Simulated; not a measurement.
# Band gap of Sr2Nb2O7 (Cmc2_1) from density functionals to GW

Wanted: a ladder of band gaps for Sr2Nb2O7 (Cmc2_1), from density functionals to G0W0.

Calculated with an electronic-structure code; density functionals, hybrids and G0W0, plane waves, PAW.

### Step 1. The starting structure

Symmetry: Cmc2_1, No. 36, orthorhombic system. Conventional cell: a = 3.933 Å, b = 26.726 Å, c = 5.683 Å, α = 90.00°, β = 90.00°, γ = 90.00°. Sr has 12 O at 2.54 to 2.98 Å nearest. Nearest to Sr lie 7 O at 2.44 to 3.03 Å. Nearest to Nb lie 6 O at 1.83 to 2.23 Å. Nb has 6 O at 1.84 to 2.19 Å nearest. Nearest to O lie 2 Nb at 1.95 to 2.07 Å and 2 Sr at 2.54 Å. Nearest to O lie 1 Nb at 1.83 Å and 3 Sr at 2.51 to 2.65 Å. Farther neighbours and most contacts between anions are not listed.

Geometry: measured cell, ions relaxed with LDA. The runs that relaxed it are not among those shown. The default PAW set here is soft_2. Its files were made with PBE.

### Step 2. LDA on the 6×6×4 mesh

Levels along a band path and on the mesh show where this functional puts the band edges.

This step: DFT, LDA, plane waves, PAW.

input.yaml reads:

```yaml
crystal:
  lattice:
    - [1.9665, -13.363, 0.0]
    - [1.9665, 13.363, 0.0]
    - [0.0, 0.0, 5.683]
  atoms:
    - { symbol: Sr, position: [0.5521877735, 0.4478122265, 0.5350979701] }
    - { symbol: Sr, position: [0.4478122265, 0.5521877735, 0.0350979701] }
    - { symbol: Sr, position: [0.2884570159, 0.7115429841, 0.4875494494] }
    - { symbol: Sr, position: [0.7115429841, 0.2884570159, 0.9875494494] }
    - { symbol: Nb, position: [0.1606484813, 0.8393515187, 0.5150898079] }
    - { symbol: Nb, position: [0.8393515187, 0.1606484813, 0.0150898079] }
    - { symbol: Nb, position: [0.9434264842, 0.0565735158, 0.5349215033] }
    - { symbol: Nb, position: [0.0565735158, 0.9434264842, 0.0349215033] }
    - { symbol: O, position: [0.0935471133, 0.9064528867, 0.3315407553] }
    - { symbol: O, position: [0.9064528867, 0.0935471133, 0.8315407553] }
    - { symbol: O, position: [0.2020724294, 0.7979275706, 0.2582045411] }
    - { symbol: O, position: [0.7979275706, 0.2020724294, 0.7582045411] }
    - { symbol: O, position: [0.5473132226, 0.4526867774, 0.0581390819] }
    - { symbol: O, position: [0.4526867774, 0.5473132226, 0.5581390819] }
    - { symbol: O, position: [0.9940311537, 0.0059688463, 0.2826369759] }
    - { symbol: O, position: [0.0059688463, 0.9940311537, 0.7826369759] }
    - { symbol: O, position: [0.8925161746, 0.1074838254, 0.3171551388] }
    - { symbol: O, position: [0.1074838254, 0.8925161746, 0.8171551388] }
    - { symbol: O, position: [0.3501854685, 0.6498145315, 0.0412420124] }
    - { symbol: O, position: [0.6498145315, 0.3501854685, 0.5412420124] }
    - { symbol: O, position: [0.7875113644, 0.2124886356, 0.234822764] }
    - { symbol: O, position: [0.2124886356, 0.7875113644, 0.734822764] }
kpoints:
  mp_grid: { grid: [6, 6, 4] }
  band_path:
    path:
      - [[0.0, 0.0, 0.0], [-0.5, 0.5, 0.0], [-0.25541402, 0.74458598, 0.0]]
      - [[0.25541402, 0.25541402, 0.0], [0.0, 0.0, 0.0], [0.0, 0.0, 0.5], [0.25541402, 0.25541402, 0.5]]
      - [[-0.25541402, 0.74458598, 0.5], [-0.5, 0.5, 0.5], [-0.5, 0.5, 0.0]]
      - [[0.0, 0.0, 0.0], [0.0, 0.5, 0.0], [0.0, 0.5, 0.5], [0.0, 0.0, 0.5], [-0.5, 0.5, 0.5]]
    npoints: 10
hamiltonian:
  xc: lda
scf:
  occupations: { method: fermi_dirac, width: 0.02 }
  n_extra_bands: 11
output:
  eigenvalues: true
```

Launch:

```sh
dft run input.yaml --threads 24 --pin off --max-ram 82944MiB --backend cuda --events-out ev --progress --plain --runs-dir out --devices 1 --max-vram 78GiB
```

Numbers of over 12 decimals in the logs are rounded to 6 here.

The program printed:

```text
basis.fft_grid_basis auto: the FFT boxes are laid along the combinations [[1, 1, 0], [0, 1, 0], [0, 0, 1]] of the cell's own vectors, 3.933, 13.507 and 5.683 Å long. The dense box has 27×96×40 points. Along the cell's own vectors, as sized, it would have 96×96×40, 3.56 times as many. Of the 4 symmetry operations that the crystal satisfies within crystal.symmetry.tolerance (time reversal apart; of a slab, those that k [...]
scf.n_extra_bands = 11 over 88 filled bands (N_el = 176.0): the run solves 99 bands
GPUs: using 1 of 1 available (devices: 1).
Engine: dft, aarch64-unknown-linux-gnu
Pseudopotentials: kind: paw
Pseudopotential: Sr, paw, valence charge 10, recommended cutoff 420 eV (normal), Sr.paw
Pseudopotential: Nb, paw, valence charge 13, recommended cutoff 420 eV (normal), Nb.paw
Pseudopotential: O, paw, valence charge 6, recommended cutoff 420 eV (normal), O.paw
Functional definition: SPW92
  exchange = slater_x
  correlation = pw_c
concurrent solve slots: 20 of 24 are kept, ahead of what memory takes: no pass of the eigensolver takes more rounds on 20
device memory: the entry about to start is reckoned to put 19.0 GiB on a device that reports 182.5 GiB free (of which the cap on the GPU budget leaves the run 78.0 GiB)
GPU FFT provider: cuFFT
GPU libraries: cuBLAS 13.8.1, cuFFT 12.4.0, cuSOLVER 12.3.2
GPU matrix products: emulated (plane waves: as basis.precision tells), large ones in fixed point in workspaces of 1.00 GiB
Crystal: 22 atoms, lattice volume = 298.680 Å³
Basis set: ecut = 420 eV, 5889 PW (Γ), FFT grids on a1+a2, a2, a3
Bands: 99, of which v1, the nominal top of the filled ones, is band 88 counted from 1 (87 counted from 0)
Symmetry: 4 space group operations
Space group: Cmc21 (ITA 36), of the structure as read, at distance tolerance 6.7e-5 Å
k-points: 39 of 144 (time reversal used)
Non-local potential: Sr, projectors of the file, l = 0: 3, l = 1: 2, l = 2: 2
Non-local potential: Nb, projectors of the file, l = 0: 3, l = 1: 2, l = 2: 2, l = 3: 1
Non-local potential: O, projectors of the file, l = 0: 2, l = 1: 2, l = 2: 1
PAW form: soft (Blöchl's): semilocal exchange-correlation on the pseudo side does not see the compensation charge
PAW frozen core: Sr, regenerated for the run's functional, and the local potential with it (the file was generated under x = pbe(κ = 0.804, μ = 0.219515), c = pbe(β = 0.066725))
PAW frozen core: Nb, regenerated for the run's functional, and the local potential with it (the file was generated under x = pbe(κ = 0.804, μ = 0.219515), c = pbe(β = 0.066725))
PAW frozen core: O, regenerated for the run's functional, and the local potential with it (the file was generated under x = pbe(κ = 0.804, μ = 0.219515), c = pbe(β = 0.066725))
PAW one-centre angular grid: Sr, 110 points (default); XC on 64 Gauss nodes
PAW one-centre angular grid: Nb, 590 points (default); XC on 64 Gauss nodes
PAW one-centre angular grid: O, 110 points (default); XC on 64 Gauss nodes
Initial density: superposition of atomic densities (neutral atoms: chi_scale 0, normalization atom), corrected by the library's trained network
Initial wavefunctions: pseudopotential atomic-orbital guess
GPU buffer pool allocated for 103680 grid points (all kernels)
GPU transforms: local potential and band sums: pruned to the plane-wave sphere, on 27×96×40
Functional: x = slater, c = lda
SCF iter   1: F=—  HF=-39353.021132 eV  |F-HF|=—  |Δ(HF+E_count)|=         —  Δρ=1.82e-2  dr2=1.03e0  ethr=1.77e-3  ⟨swp⟩=7.7  Hψ=18181  notcnv=0
preconditioner: auto → Resta (q_TF=auto, 2.498 Å⁻¹)  ε∞=5.9  [insulator: Δε(μ)=2.430 eV  Ē_g=11.299 eV  σ=0.020 eV  W_gap=1.00  n_scr=78 (ndim 8)  ℏωp=25.1 eV  f_vac=0.063  D(μ)=0.00/eV (n_scr^D=0)  ε∞_Penn≈5.9]
SCF iter   2: F=—  HF=-39352.834836 eV  |F-HF|=—  |Δ(HF+E_count)|=   1.86e-1  Δρ=7.13e-3  dr2=1.21e-1  ethr=5.85e-4  ⟨swp⟩=2.7  Hψ=6947  notcnv=0  defer=206
SCF iter   3: F=—  HF=-39352.810444 eV  |F-HF|=—  |Δ(HF+E_count)|=   2.44e-2  Δρ=2.61e-3  dr2=2.11e-2  ethr=6.85e-5  ⟨swp⟩=2.0  Hψ=5911  notcnv=0  defer=206
SCF iter   4: F=—  HF=-39352.805170 eV  |F-HF|=—  |Δ(HF+E_count)|=   5.27e-3  Δρ=1.36e-3  dr2=5.09e-3  ethr=1.20e-5  ⟨swp⟩=2.8  Hψ=5600  notcnv=0  defer=206
SCF iter   5: F=—  HF=-39352.803877 eV  |F-HF|=—  |Δ(HF+E_count)|=   1.29e-3  Δρ=2.95e-4  dr2=3.70e-4  ethr=2.89e-6  ⟨swp⟩=2.0  Hψ=6101  notcnv=0  defer=206
SCF iter   6: F=—  HF=-39352.804667 eV  |F-HF|=—  |Δ(HF+E_count)|=   7.90e-4  Δρ=1.30e-4  dr2=7.36e-5  ethr=2.10e-7  ⟨swp⟩=2.0  Hψ=5311  notcnv=0  defer=206
SCF iter   7: F=—  HF=-39352.804740 eV  |F-HF|=—  |Δ(HF+E_count)|=   7.28e-5  Δρ=6.98e-5  dr2=1.78e-5  ethr=4.18e-8  ⟨swp⟩=2.0  Hψ=6238  notcnv=0  defer=206
SCF iter   8: F=—  HF=-39352.804738 eV  |F-HF|=—  |Δ(HF+E_count)|=   1.76e-6  Δρ=3.32e-5  dr2=4.02e-6  ethr=1.01e-8  ⟨swp⟩=2.0  Hψ=6141  notcnv=0  defer=206
SCF iter   9: F=—  HF=-39352.804738 eV  |F-HF|=—  |Δ(HF+E_count)|=   1.97e-7  Δρ=1.08e-5  dr2=4.44e-7  ethr=2.29e-9  ⟨swp⟩=2.0  Hψ=5493  notcnv=0  defer=206
SCF iter  10: F=—  HF=-39352.804738 eV  |F-HF|=—  |Δ(HF+E_count)|=   3.52e-8  Δρ=8.52e-6  dr2=2.30e-7  ethr=5.68e-11  ⟨swp⟩=9.6  Hψ=14273  notcnv=0
SCF iter  11: F=-39352.804738 eV  HF=-39352.804738 eV  |F-HF|=7.20e-9  |Δ(HF+E_count)|=   2.37e-8  Δρ=1.97e-6  dr2=1.50e-8  ethr=5.68e-11  ⟨swp⟩=1.0  Hψ=10103  notcnv=0
SCF 1 converged in 11 iterations: F = -39352.804738 eV  dr2 = 1.50e-8
[...]
concurrent solve slots: 23 of 24 are kept, ahead of what memory takes: no pass of the eigensolver takes more rounds on 23
device memory: the entry about to start is reckoned to put 16.5 GiB on a device that reports 180.7 GiB free (of which the cap on the GPU budget leaves the run 78.0 GiB)
NSCF: frozen V_eff on 114 k-points
SCF converged after 11 iterations
Free energy (F): -39352.804738 eV
Harris-Foulkes:  -39352.804738 eV  (|F-HF|=7.20e-9)
Internal energy: -39352.804738 eV  (E = F + TS)
E sigma→0 (E₀):  -39352.804738 eV
Fermi energy:    9.477628 eV
--- Per-component energies (eV) ---
  E_band       = -961.134717
  E_kinetic    = 5013.518504
  E_local      = -12214.348889  (includes V_loc(G=0)·N_el)
  E_nonlocal   = 1998.498856
  E_hartree    = 4089.835659
  E_xc         = -2407.409561
  E_vxc        = -2813.723368  (∫ρ·V_xc dr)
  E_paw        = -24302.133421  (= ΣΔE_a)
  E_vpaw       = -1124.788289  (= ΣTr[D̂ρ^β])
  E_aug_tail   = 0.034935  (compensation charges beyond the density's cutoff)
  E_ewald      = -11535.037041
  E_core_change = 4.236220  (= ΣΔE_core)
  E_smearing   = -0.000000  (= −TS)
  E_closure    = 0.000000  (closes the sum)
  Σ components = -39352.804738   (vs F -39352.804738, Δ=0.00e0)
--- Band table (eV; the first three rows and the last of 39) ---
  k-point 0: bands = [... 84 lower, 7.5724, 7.6603, 7.7485, 8.0384, 10.7856, 11.0619, 11.4682, 11.6035, ... 7 higher]
  k-point 1: bands = [... 84 lower, 7.4551, 7.4657, 7.7158, 7.9248, 10.9612, 11.0729, 11.5708, 11.8550, ... 7 higher]
  k-point 2: bands = [... 84 lower, 7.4395, 7.4395, 7.6876, 7.6876, 11.0766, 11.0766, 11.7784, 11.7784, ... 7 higher]
  k-point 38: bands = [... 84 lower, 7.4171, 7.4171, 7.6003, 7.6003, 11.0959, 11.0959, 11.7053, 11.7053, ... 7 higher]
```

The job ended after 3.1 s (1 × NVIDIA GB200 (shared by 2 runs) with 24 threads of Arm Neoverse V2, shared host; peak memory 1.1 GiB; 35 s of CPU time).

In the SCF lines HF is the Harris–Foulkes energy and dr2 the Hartree energy of the density residual, in eV; the loop may stop once dr2 is under the threshold and the program's other checks hold. Hψ counts applications of the Hamiltonian.

This step gave:

```
filled bands         : 88
gap                  : 2.652 eV
valence top at       : S
conduction bottom at : Γ
least direct gap     : 2.747 eV
```

Over mesh and path the gap is 2.652 eV, from k = (0.000, 0.500, 0.000) to k = Γ. The least direct gap found is 2.747 eV, at k = Γ.

### Step 3. LDA+SOC on the 6×6×4 mesh

This run has two-component orbitals with spin-orbit coupling.

This step: DFT, LDA with spin-orbit coupling, plane waves, PAW.

Changes to input.yaml since step 2:

```diff
@@ -32,7 +32,12 @@
     path:
-      - [[0.0, 0.0, 0.0], [-0.5, 0.5, 0.0], [-0.25541402, 0.74458598, 0.0]]
-      - [[0.25541402, 0.25541402, 0.0], [0.0, 0.0, 0.0], [0.0, 0.0, 0.5], [0.25541402, 0.25541402, 0.5]]
-      - [[-0.25541402, 0.74458598, 0.5], [-0.5, 0.5, 0.5], [-0.5, 0.5, 0.0]]
-      - [[0.0, 0.0, 0.0], [0.0, 0.5, 0.0], [0.0, 0.5, 0.5], [0.0, 0.0, 0.5], [-0.5, 0.5, 0.5]]
-    npoints: 10
+      - [0.0, 0.0, 0.0]
+      - [-0.5, 0.5, 0.0]
+      - [-0.25541402, 0.74458598, 0.0]
+      - [0.25541402, 0.25541402, 0.0]
+      - [0.0, 0.0, 0.5]
+      - [0.25541402, 0.25541402, 0.5]
+      - [-0.25541402, 0.74458598, 0.5]
+      - [-0.5, 0.5, 0.5]
+      - [0.0, 0.5, 0.0]
+    npoints: 1
 hamiltonian:
@@ -40,4 +45,7 @@
 scf:
-  occupations: { method: fermi_dirac, width: 0.02 }
-  n_extra_bands: 11
+  occupations: { method: fixed }
+  n_extra_bands: 22
+magnetization:
+  noncollinear: true
+  spin_orbit: true
 output:
```

The program printed:

```text
[...]
GPUs: using 1 of 1 available (devices: 1).
[...]
non-collinear run that drives no moment, with spin-orbit: no starting moment large enough to seed its density (crystal.atoms[].spin), no starting occupations that ask for one, no magnetisation constraint and no magnetic field, so the semilocal B_xc is pinned to zero
[...]
Crystal: 22 atoms, lattice volume = 298.680 Å³
Basis set: ecut = 420 eV, 5889 PW (Γ), FFT grids on a1+a2, a2, a3
Bands: 198, of which v1, the nominal top of the filled ones, is band 176 counted from 1 (175 counted from 0)
Symmetry: 4 space group operations + 4 with time reversal
[...]
k-points: 39 of 144 (time reversal used)
Projection manifold: j_resolved (fully-relativistic pseudo-atomic orbitals)
[...]
SCF iter   1: F=—  HF=-39368.001634 eV  |F-HF|=—  |Δ(HF+E_count)|=         —  Δρ=7.23e-2  dr2=2.86e1  dr2_m=0.00e0 (ungated)  ethr=3.10e-3  |M|=0.00e0 ∫|m|=0.00e0 μB  |m|>n=0.0e0 m-floor=0.0e0 τ_xc=0.0e0  β_m=0.30  ⟨swp⟩=7.2  Hψ=36810  notcnv=0  defer=691
[...]
SCF 1 converged in 13 iterations: F = -39359.045403 eV  dr2 = 1.78e-8
[...]
SCF converged after 13 iterations
[...]
```

It took 5.6 s on 1 × NVIDIA GB200 (shared by 2 runs) with 24 threads; peak memory 1.7 GiB; 68 s of CPU time.

Numbers from this step:

```
gap                  : 2.650 eV
valence top at       : k = (0.000, 0.500, 0.000)
conduction bottom at : Γ
least direct gap     : 2.746 eV
```

Over mesh and listed points the gap is 2.650 eV, from k = (0.000, 0.500, 0.000) to k = Γ. The least direct gap found is 2.746 eV, at k = Γ. LDA+SOC against LDA: 2.650 − 2.652 = −0.002 eV, with the same mesh, set of files (read in its fully relativistic form for the spin-orbit run) and cutoff, and both edges at the same k points. The spin-orbit run sees mesh and listed points alone, so its gap is an upper bound: the coupling can move an edge off these points, the more so as this crystal has no centre of inversion, and the change over the zone, its sign included where it is small, is not known.

### Step 4. HSE06 on the 4×4×4 mesh

HSE06 mixes in a quarter of exact exchange at short range.

This step: DFT, HSE06, plane waves, PAW.

Changes to input.yaml since step 3:

```diff
@@ -29,3 +29,3 @@
 kpoints:
-  mp_grid: { grid: [6, 6, 4] }
+  mp_grid: { grid: [4, 4, 4] }
   band_path:
@@ -43,9 +43,6 @@
 hamiltonian:
-  xc: lda
+  xc: hse06
 scf:
   occupations: { method: fixed }
-  n_extra_bands: 22
-magnetization:
-  noncollinear: true
-  spin_orbit: true
+  n_extra_bands: 11
 output:
```

The program printed:

```text
[...]
GPUs: using 1 of 1 available (devices: 1).
[...]
davidson cushion auto → on  (no smearing: the cushion is to keep the highest requested band from converging to the state above it; pin scf.eigensolver.cushion to override)
[...]
Crystal: 22 atoms, lattice volume = 298.680 Å³
Basis set: ecut = 420 eV, 5889 PW (Γ), FFT grids on a1+a2, a2, a3
Bands: 99, of which v1, the nominal top of the filled ones, is band 88 counted from 1 (87 counted from 0)
[...]
hybrid outer 1: dexx = +1.057e-1 eV, tail = 1.81e-4 eV
[...]
SCF 3 converged in 5 iterations: F = -40376.102304 eV  dr2 = 6.29e-8
hybrid outer 2: dexx = +4.532e-6 eV, tail = 1.76e-7 eV, Δε = 2.78e-3 eV (about 9.41e-5 eV left of the loop's levels)
[...]
Frozen-core exchange: fock
[...]
Internal energy: -40376.102305 eV  (E = F + TS)
E sigma→0 (E₀):  -40376.102305 eV
Fermi energy:    7.426969 eV
[...]
--- Band table (eV; the first three rows and the last of 21) ---
[...]
```

Elapsed: 37 s, on 1 × NVIDIA GB200 (shared by 2 runs) with 24 threads; peak memory 3.5 GiB; 9 min of CPU time.

Numbers from this step:

* gap: 4.114 eV
* valence top at: k = (0.000, 0.500, 0.000)
* conduction bottom at: Γ
* least direct gap: 4.216 eV
* exact-exchange fraction: 0.25

Over mesh and listed points the gap is 4.114 eV, from k = (0.000, 0.500, 0.000) to k = Γ. The least direct gap found is 4.216 eV, at k = Γ. HSE06 against LDA: 4.114 − 2.652 = +1.462 eV. The runs also differ in mesh (6×6×4 and 4×4×4), so how much of this comes from the functional alone is not known.

### Step 5. PBE0 on the 4×4×4 mesh

PBE0 mixes in a quarter of exact exchange at all distances.

This step: DFT, PBE0, plane waves, PAW.

Changes to input.yaml since step 4:

```diff
@@ -43,3 +43,3 @@
 hamiltonian:
-  xc: hse06
+  xc: pbe0
 scf:
```

The program printed:

```text
[...]
GPUs: using 1 of 1 available (devices: 1).
[...]
Crystal: 22 atoms, lattice volume = 298.680 Å³
Basis set: ecut = 420 eV, 5889 PW (Γ), FFT grids on a1+a2, a2, a3
Bands: 99, of which v1, the nominal top of the filled ones, is band 88 counted from 1 (87 counted from 0)
Symmetry: 4 space group operations
[...]
k-points: 21 of 64 (time reversal used)
[...]
SCF iter   4: F=-40359.849587 eV  HF=-40359.849564 eV  |F-HF|=2.30e-5  |Δ(HF+E_count)|=   6.80e-4  Δρ=5.41e-4  dr2=5.57e-4  ethr=3.73e-6  ⟨swp⟩=3.0  Hψ=5213  notcnv=0
[...]
hybrid outer 1: dexx = +1.417e-1 eV, tail = 1.95e-4 eV
[...]
SCF 3 converged in 5 iterations: F = -40375.272687 eV  dr2 = 4.09e-8
[...]
Internal energy: -40375.272687 eV  (E = F + TS)
E sigma→0 (E₀):  -40375.272687 eV
Fermi energy:    7.031453 eV
[...]
--- Band table (eV; the first three rows and the last of 21) ---
[...]
```

Elapsed: 36 s, on 1 × NVIDIA GB200 (shared by 2 runs) with 24 threads; peak memory 3.6 GiB; 8.7 min of CPU time.

Numbers from this step:

```yaml
gap: 4.871 eV
valence_top_at: k = (0.000, 0.500, 0.000)
conduction_bottom_at: Γ
least_direct_gap: 4.974 eV
exact_exchange_fraction: 0.25
```

Over mesh and listed points the gap is 4.871 eV, from k = (0.000, 0.500, 0.000) to k = Γ. The least direct gap found is 4.974 eV, at k = Γ. PBE0 against HSE06: 4.871 − 4.114 = +0.757 eV, with the same mesh, files and cutoff, and both edges at the same k points.

### Step 6. G0W0@LDA, 4×4×2 mesh, 891 empty bands, screening to 120 eV

G0W0 replaces the xc potential by a self-energy built once from the orbitals of the start. Levels are corrected in the window of bands that the input names, at points of the mesh.

This step: G0W0 on LDA, plane waves, PAW.

Changes to input.yaml since step 5:

```diff
@@ -29,21 +29,12 @@
 kpoints:
-  mp_grid: { grid: [4, 4, 4] }
-  band_path:
-    path:
-      - [0.0, 0.0, 0.0]
-      - [-0.5, 0.5, 0.0]
-      - [-0.25541402, 0.74458598, 0.0]
-      - [0.25541402, 0.25541402, 0.0]
-      - [0.0, 0.0, 0.5]
-      - [0.25541402, 0.25541402, 0.5]
-      - [-0.25541402, 0.74458598, 0.5]
-      - [-0.5, 0.5, 0.5]
-      - [0.0, 0.5, 0.0]
-    npoints: 1
+  mp_grid: { grid: [4, 4, 2] }
 hamiltonian:
-  xc: pbe0
+  xc: lda
 scf:
   occupations: { method: fixed }
-  n_extra_bands: 11
-output:
-  eigenvalues: true
+gw:
+  n_empty_bands: 891
+  ecut_chi: 120.0
+  qp_bands: [v4, c4]
+  qp_kpoints: band_edges
+  screening: { model: contour_deformation }
```

The program printed:

```text
GPUs: using 1 of 1 available (devices: 1).
[...]
Crystal: 22 atoms, lattice volume = 298.680 Å³
Basis set: ecut = 420 eV, 5889 PW (Γ)
Bands: 110, of which v1, the nominal top of the filled ones, is band 88 counted from 1 (87 counted from 0)
Symmetry: 4 space group operations
[...]
k-points: 14 of 32
[...]
7    90     12.4450   -14.5022    -4.9243   -20.8310  0.7682    13.8813    13.8495  root
     7    91     12.7458   -14.8157    -5.2215   -21.4243  0.7543    14.1718    14.1329  root
[...]
13    89     11.0974   -13.9813    -4.5561   -19.8136  0.7793    12.3942    12.3735  root
    13    90     11.0974   -13.9813    -4.5561   -19.8136  0.7793    12.3942    12.3735  root
    13    91     11.7062   -13.9543    -4.7051   -19.9979  0.7760    13.0700    13.0447  root
    13    92     11.7062   -13.9543    -4.7051   -19.9979  0.7760    13.0700    13.0447  root
[key lines of the parts left out:]
SCF converged after 11 iterations
```

Wall time 83 s (1 × NVIDIA GB200 (shared by 2 runs) with 24 threads); peak memory 4.4 GiB; 3.5 min of CPU time.

This step gave:

| Quantity | Value |
| --- | --- |
| bands summed | 979 |
| RPA ε∞ on this mesh (eigenvalues) | 4.400, 4.863, 4.890 |
| plane waves in the screening matrix | 887 |
| G0W0 gap over the corrected points | 4.253 eV |
| k of the valence top | 0, -0.5, 0 |
| k of the conduction bottom | 0, 0, 0 |
| starting gap on the mesh | 2.652 eV |
| Z at the valence top | 0.7369 |
| Z at the conduction bottom | 0.7864 |
| least direct G0W0 gap over the corrected points | 4.392 eV |

Over all 14 irreducible mesh points the G0W0 gap is 4.253 eV, from k = (0.000, -0.500, 0.000) to k = Γ. The LDA gap of this run on the mesh is 2.652 eV. The two states that bound the G0W0 gap lie that far apart at the start, so the correction of the gap is 4.253 − 2.652 = +1.601 eV.

(Part 1 of 2 ends here.)

[Paths, hosts, dates, memory and timing lines, banners, echoed tables and standing remarks are left out of the program output.]

[Logs are printed without paths, hosts, clocks, repeated set-up lines and the standing remarks that a program may print on its own settings, such as how far it seeks lower states.]

[Runs of the session that timed out or met a known fault of the program may be left out.]

[Cells called generated may have been cut or substituted from an entry of the Crystallography Open Database or the Materials Project.]

[Hosts, paths, dates, database ids (printed as entryN), source tags and the programs' standing remarks are cut or masked in the printed files.]

[Where an RPA ε∞ is given, it is that of the G0W0 mesh and is not shown converged in it. Names of k-points follow the symmetry that the program found, which can be lower than the space group named. Band edges on a path are those of the sampled points; other points can move an edge, and change direct to indirect where valleys lie close.]

[Hybrid gaps are those of their k-mesh and are not shown converged in it.]
